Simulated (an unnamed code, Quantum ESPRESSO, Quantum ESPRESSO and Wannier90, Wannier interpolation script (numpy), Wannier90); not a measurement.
## ZrIr: spin Hall conductivity from Wannier functions

Wanted: a Wannier model of ZrIr with spin–orbit coupling and its spin Hall conductivity.

Method: PBE, plane waves, spinors with spin–orbit coupling; Wannier interpolation, in Quantum ESPRESSO and Wannier90.

This is a report of a sequence of runs, with most program output left out.

### 1. Set-up

The structure is cubic, space group Pm-3m (No. 221). Conventional cell: a = 3.318 Å, b = 3.318 Å, c = 3.318 Å, α = 90.00°, β = 90.00°, γ = 90.00°. Zr has 8 Ir at 2.87 Å nearest. Nearest to Ir lie 8 Zr at 2.87 Å. Farther neighbours are not listed.

The cell is taken from the Crystallography Open Database. 

### 2. Self-consistent run

A spin Hall current needs spin–orbit coupling here, so the states are spinors from the start. The run fixes the density and the energy scale for the windows of the Wannier step.

scf.in reads:

```
&control
  calculation = 'scf', prefix = 'w', outdir = './tmp', pseudo_dir = './pseudo'
/
&system
  ibrav = 0, nat = 2, ntyp = 2
  ecutwfc = 58
  occupations = 'smearing', smearing = 'fd', degauss = 0.003675
  nbnd = 55
  noncolin = .true., lspinorb = .true.
/
&electrons
  conv_thr = 1e-09, mixing_beta = 0.4, mixing_mode = 'plain', electron_maxstep = 100
/
CELL_PARAMETERS angstrom
 3.31800000 0.00000000 0.00000000
 0.00000000 3.31800000 0.00000000
 0.00000000 0.00000000 3.31800000
ATOMIC_SPECIES
 Zr 1.0 Zr.upf
 Ir 1.0 Ir.upf
ATOMIC_POSITIONS crystal
 Zr 0.50000000 0.50000000 0.50000000
 Ir 0.00000000 0.00000000 0.00000000
K_POINTS automatic
 6 6 6 0 0 0
```

The run is started by

```bash
OMP_NUM_THREADS=1 mpirun -n 2 pw.x -nk 2 -in scf.in > scf.out
```

It took 28 s on 2 MPI ranks of Arm Neoverse V1, shared host.

Read from the output:

| Item | Value |
| --- | --- |
| Fermi energy | 19.05 eV |

The run, held to time reversal, converged; its Fermi energy lies at 19.05 eV on this program's zero.

### 3. Reference path

A path that lies mostly off the mesh serves as the test of the interpolation.

bands.in reads:

```
&control
  calculation = 'bands', prefix = 'w', outdir = './tmp', pseudo_dir = './pseudo', verbosity = 'low'
/
&system
  ibrav = 0, nat = 2, ntyp = 2
  ecutwfc = 58
  occupations = 'smearing', smearing = 'fd', degauss = 0.003675
  nbnd = 55
  noncolin = .true., lspinorb = .true.
/
&electrons
  conv_thr = 1e-09, mixing_beta = 0.4, mixing_mode = 'plain', electron_maxstep = 100, diago_full_acc = .true.
/
CELL_PARAMETERS angstrom
 3.31800000 0.00000000 0.00000000
 0.00000000 3.31800000 0.00000000
 0.00000000 0.00000000 3.31800000
ATOMIC_SPECIES
 Zr 1.0 Zr.upf
 Ir 1.0 Ir.upf
ATOMIC_POSITIONS crystal
 Zr 0.50000000 0.50000000 0.50000000
 Ir 0.00000000 0.00000000 0.00000000
K_POINTS crystal_b
6
 0.00000000 0.00000000 0.00000000 10
 0.00000000 0.50000000 0.00000000 10
 0.50000000 0.50000000 0.00000000 10
 0.00000000 0.00000000 0.00000000 10
 0.50000000 0.50000000 0.50000000 10
 0.00000000 0.50000000 0.00000000 10
```

The run is started by

```bash
OMP_NUM_THREADS=1 mpirun -n 2 pw.x -nk 2 -in bands.in > bands.out
```

The job ended after 71 s (2 MPI ranks).

### 4. States on the Wannier mesh

This interface needs every point of a uniform mesh, without symmetry, and many empty states for the outer window.

nscf.in reads:

```
&control
  calculation = 'nscf', prefix = 'w', outdir = './tmp', pseudo_dir = './pseudo', verbosity = 'low'
/
&system
  ibrav = 0, nat = 2, ntyp = 2
  ecutwfc = 58
  occupations = 'smearing', smearing = 'fd', degauss = 0.003675
  nbnd = 90
  noncolin = .true., lspinorb = .true.
  nosym = .true., noinv = .true.
/
&electrons
  conv_thr = 1e-09, mixing_beta = 0.4, mixing_mode = 'plain', electron_maxstep = 100, diago_full_acc = .true.
/
CELL_PARAMETERS angstrom
 3.31800000 0.00000000 0.00000000
 0.00000000 3.31800000 0.00000000
 0.00000000 0.00000000 3.31800000
ATOMIC_SPECIES
 Zr 1.0 Zr.upf
 Ir 1.0 Ir.upf
ATOMIC_POSITIONS crystal
 Zr 0.50000000 0.50000000 0.50000000
 Ir 0.00000000 0.00000000 0.00000000
K_POINTS crystal
64
 0.0000000000 0.0000000000 0.0000000000 0.01562500
 0.0000000000 0.0000000000 0.2500000000 0.01562500
 0.0000000000 0.0000000000 0.5000000000 0.01562500
 ... (the rest of the uniform mesh)
```

The run is started by

```bash
OMP_NUM_THREADS=1 mpirun -n 2 pw.x -nk 2 -in nscf.in > nscf.out
```

Run time: 3 min. Hardware: 2 MPI ranks.

### 5. Overlaps, projections and spin matrices

Overlaps between neighbouring points give spreads and the position operator; the spin matrices serve the spin current.

pw2wan.in reads:

```
&inputpp
  outdir = './tmp', prefix = 'w', seedname = 'w'
  write_mmn = .true., write_amn = .true., write_spn = .true., spn_formatted = .true.
/
```

The run is started by

```bash
OMP_NUM_THREADS=1 mpirun -n 2 pw2wannier90.x -in pw2wan.in > pw2wannier90.out
```

Run time: 32 s. Hardware: 2 MPI ranks.

### 6. Wannier90

The subspace is chosen for smoothness across the zone with the frozen states kept; with no localisation steps the functions are the projections of the trial orbitals on that subspace.

w.win reads:

```
num_wann = 36
num_bands = 74
exclude_bands = 1-16
dis_win_max = 55.27
dis_froz_max = 22.05
dis_num_iter = 40
dis_conv_tol = 1e-7
dis_mix_ratio = 0.8
num_iter = 0
conv_tol = 1e-6
conv_window = 4
num_print_cycles = 50
guiding_centres = true
spinors = true
spn_formatted = true
write_u_matrices = true
begin projections
f=0.500000,0.500000,0.500000:s;p;d
f=0.000000,0.000000,0.000000:s;p;d
end projections
begin unit_cell_cart
ang
 3.31800000 0.00000000 0.00000000
 0.00000000 3.31800000 0.00000000
 0.00000000 0.00000000 3.31800000
end unit_cell_cart
begin atoms_frac
Zr 0.50000000 0.50000000 0.50000000
Ir 0.00000000 0.00000000 0.00000000
end atoms_frac
mp_grid = 4 4 4
begin kpoints
 0.0000000000 0.0000000000 0.0000000000
 0.0000000000 0.0000000000 0.2500000000
 0.0000000000 0.0000000000 0.5000000000
 ... (the rest of the uniform mesh)
end kpoints
```

The run is started by

```bash
OMP_NUM_THREADS=1 mpirun -n 2 wannier90.x w > wannier90.out
```

Wannier90's subspace iteration was stopped at its cap, which is common practice; the check of the interpolation is the first test of the model.

Numbers from this step:

| Quantity | Value |
| --- | --- |
| gauge-invariant spread | 34.45 Å² |
| diagonal spread | 4.28e-4 Å² |
| off-diagonal spread | 23.81 Å² |
| total spread | 58.26 Å² |

### 7. Check of the interpolation

Before any sum the model is held against the path.

w.win reads:

```
(the same file with)
geninterp = true
```

The run is started by

```bash
OMP_NUM_THREADS=1 postw90.x w > geninterp.out
```

Run time: 1.2 s. Hardware: 1 MPI rank.

Wannier model against the run's bands. Electronic bands along the path, in eV, zero at the Fermi level; # counts the bands kept:

```csv
point,#9,#10,#11,#12,#13,#14,#15,#16
Γ,-2.41,-2.41,-1.79,-1.79,1.49,1.49,1.49,1.49
halfway,-2.30,-2.30,-1.68,-1.68,0.30,0.30,1.49,1.49
X,-2.14,-2.14,-1.35,-1.35,-1.19,-1.19,0.13,0.13
halfway,-2.61,-2.61,-1.29,-1.29,-0.32,-0.32,0.66,0.66
M,-0.52,-0.52,-0.26,-0.26,0.41,0.41,1.02,1.02
halfway,-2.64,-2.64,-1.89,-1.89,0.56,0.56,0.92,0.92
Γ,-2.41,-2.41,-1.79,-1.79,1.49,1.49,1.49,1.49
halfway,-2.98,-2.98,-2.90,-2.90,1.25,1.25,1.36,1.36
R,-2.07,-2.07,-2.07,-2.07,-0.36,-0.36,-0.36,-0.36
halfway,-2.76,-2.76,-1.53,-1.53,-0.21,-0.21,0.77,0.77
X,-2.14,-2.14,-1.35,-1.35,-1.19,-1.19,0.13,0.13
```

The same for DFT:

```csv
point,#9,#10,#11,#12,#13,#14,#15,#16
Γ,-2.41,-2.41,-1.79,-1.79,1.49,1.49,1.49,1.49
X,-2.14,-2.14,-1.35,-1.35,-1.19,-1.19,0.13,0.13
M,-0.52,-0.52,-0.26,-0.26,0.41,0.41,1.02,1.02
Γ,-2.41,-2.41,-1.79,-1.79,1.49,1.49,1.49,1.49
R,-2.07,-2.07,-2.07,-2.07,-0.36,-0.36,-0.36,-0.36
X,-2.14,-2.14,-1.35,-1.35,-1.19,-1.19,0.13,0.13
```

Read from the output:

| Quantity | Value |
| --- | --- |
| miss along the path near the Fermi energy, r.m.s. | 0.0156 eV |
| miss along the path near the Fermi energy, largest | 0.0659 eV |

### 8. Sums over the zone

The spin Berry curvature peaks sharply where spin–orbit coupling splits states near the Fermi energy, so the sum is repeated on finer meshes, and a temperature smooths the occupation step.

A script takes Wannier90's subspace and gauge as they are, with no iterations of its own, and reads the exact spin matrices. Pairs of states closer than 0.02 eV are damped in the spin and orbital sums (the key broadening serves the optics alone). Meshes are rounded to multiples of the Wannier mesh, and the results are averaged over the point group, which imposes its zeros and equalities. The key l_leaves_out drops the listed p shells from the orbital operator. 

berry.in reads:

```
seed = w
model = wannier90
reduce_mesh = true
fermi_energy = 19.04989
temperature = 300
threads = 2
electrons = 13
meshes = 24 24 24  52 52 52  76 76 76
outer_window = 10.87 55.27
frozen_window = 10.87 22.05
l_leaves_out = 2 5  # p shells of the metals
broadening = 0.2
```

The run is started by

```bash
python berry.py berry.in
```

Elapsed: 51 s, on 2 threads; peak memory 0.35 GiB.

Counting electrons on the dense mesh moves the Fermi energy by +162 meV from the typed one; the mesh and smearing of the self-consistent run and the miss of the model all enter. All sums of the script use the moved value.

The model follows the run's bands within 1.5 eV of the Fermi energy to 16 meV r.m.s. and 66 meV at worst, inside the 50 and 400 meV that were set as limits.

On the meshes from coarse to fine the spin Hall component z:xy at 300 K reads 597, 599 and 599 (hbar/e) S/cm. The last step changes it by under 1 %, so at the Fermi energy the sum has settled for this model.

T = 300 K, mesh [76, 76, 76]. Spin Hall conductivity, z:xy = x:yz = y:zx against shift of the Fermi energy, zero at the neutral filling:

```csv
shift of the Fermi energy (eV),"spin Hall conductivity, z:xy = x:yz = y:zx ((hbar/e) S/cm)"
-1.50,318
-1.40,308
-1.30,304
-1.20,305
-1.10,315
-1.00,339
-0.90,386
-0.80,475
-0.65,801
-0.55,1118
-0.45,1164
-0.35,970
-0.25,819
-0.15,710
-0.05,627
0.00,599
0.05,579
0.15,556
0.25,545
0.35,536
0.45,531
0.55,520
0.65,483
0.80,410
0.90,449
1.00,532
1.10,676
1.20,856
1.30,914
1.40,644
1.50,435
```

Lorentzian half width 0.2 eV; sound only where both levels lie in the frozen window. The interband conductivity, Re xx = Re yy = Re zz by photon energy:

```csv
photon energy (eV),"interband conductivity, Re xx = Re yy = Re zz (S/cm)"
0.000,2351
0.200,3138
0.400,4028
0.600,3952
0.800,3806
1.000,3413
1.200,3010
1.400,2808
1.600,2763
1.800,2846
2.000,3294
2.200,4085
2.400,4993
2.600,5784
2.800,6502
3.000,7271
3.200,8107
3.400,9085
3.600,9479
3.800,9118
4.000,8737
4.200,8266
4.400,7857
4.600,7650
4.800,7644
5.000,7630
5.200,7863
5.400,8549
5.600,8933
5.800,8600
6.000,7996
```

### 9. Spin Hall conductivity by postw90

postw90 gives one component by its own formula, as a check of size and sign.

w.win reads:

```
(the same file with)
berry = true
berry_task = shc
shc_method = qiao
berry_kmesh = 12 12 12
shc_alpha = 1
shc_beta = 2
shc_gamma = 3
kubo_adpt_smr = false
kubo_smr_fixed_en_width = 0.05
fermi_energy_min = 18.0499
fermi_energy_max = 20.0499
fermi_energy_step = 0.1
```

The run is started by

```bash
OMP_NUM_THREADS=1 mpirun -n 2 postw90.x w > shc.out
```

T = 0 K, mesh [12, 12, 12]. Table of spin Hall conductivity, z:xy by shift of the Fermi energy, zero at the Fermi energy typed for the model:

```csv
shift of the Fermi energy (eV),"spin Hall conductivity, z:xy ((hbar/e) S/cm)"
-1.000,295
-0.900,251
-0.800,252
-0.700,393
-0.600,-323
-0.500,389
-0.400,2686
-0.300,2982
-0.200,939
-0.100,955
0.000,927
0.100,1079
0.200,705
0.300,816
0.400,527
0.500,600
0.600,461
0.700,524
0.800,475
0.900,190
1.000,146
```

The scan is centred on the Fermi energy typed for the model. At zero temperature and on this coarse mesh it is a rough check: at zero shift it gives 927, and the dense sum at 300 K gave 599 for this component, at a Fermi energy moved by +162 meV. The two also damp close pairs of states differently (0.05 and 0.02 eV), which matters where spin–orbit splittings are that small.

### 10. A check by hand

The volume an atom is 18.26 Å³, and its cube root, d = 2.63 Å, serves as a length scale. One conductance quantum over that length gives (e²/h)/d = 3.874×10⁻⁵ S / 2.63×10⁻⁸ cm = 1473 S/cm. The computed 599 (ħ/e) × S/cm is 0.41 of that. For a sample with a resistivity of 50 μΩ cm (σ = 2×10⁴ S/cm, a value assumed for the example) the spin Hall angle, θ = (2e/ħ) σ_s/σ, would be 2 × 599/20000 = 6.0 %; authors who leave out the factor 2 quote half of that.

### 11. Outcome

```
spin Hall conductivity z:xy (spin:current,field) at 300 K : 599 (hbar/e) S/cm
Wannier functions                                         : 36, miss along the path 16 meV r.m.s. near the Fermi energy
```

**Reading.** The spin Hall conductivity z:xy is 599 (hbar/e) S/cm, a sizeable value. Within ±1.0 eV this spin Hall component is largest in size, about 1196, with the Fermi energy shifted by -0.50 eV; away from zero shift the mesh wasn't checked. Along the transition series the intrinsic spin Hall conductivity tends to be negative up to about seven s and d electrons an atom and positive beyond, following the sign of L·S. This crystal has 6.5, near the change of sign. Only the intrinsic part is computed; wherever there are carriers, scattering adds side-jump and skew parts of either sign.

[Logs and program files are shortened in this print: banners, set-up blocks, solver, clock and traceback lines can be left out without a mark of their own.]

[Logs are printed without paths, hosts, clocks, repeated set-up lines and the standing remarks that a program may print on its own settings, such as how far it seeks lower states.]

[Hosts, paths, dates, database ids (printed as entryN), source tags and the programs' standing remarks are cut or masked in the printed files.]

[Where a cell is said to come from a database of computed structures, the database is the Materials Project.]

[Lattice constants of own cells that a recipe calls measured were typed without a cited source.]

[This study's Quantum ESPRESSO runs used version 7.5.]
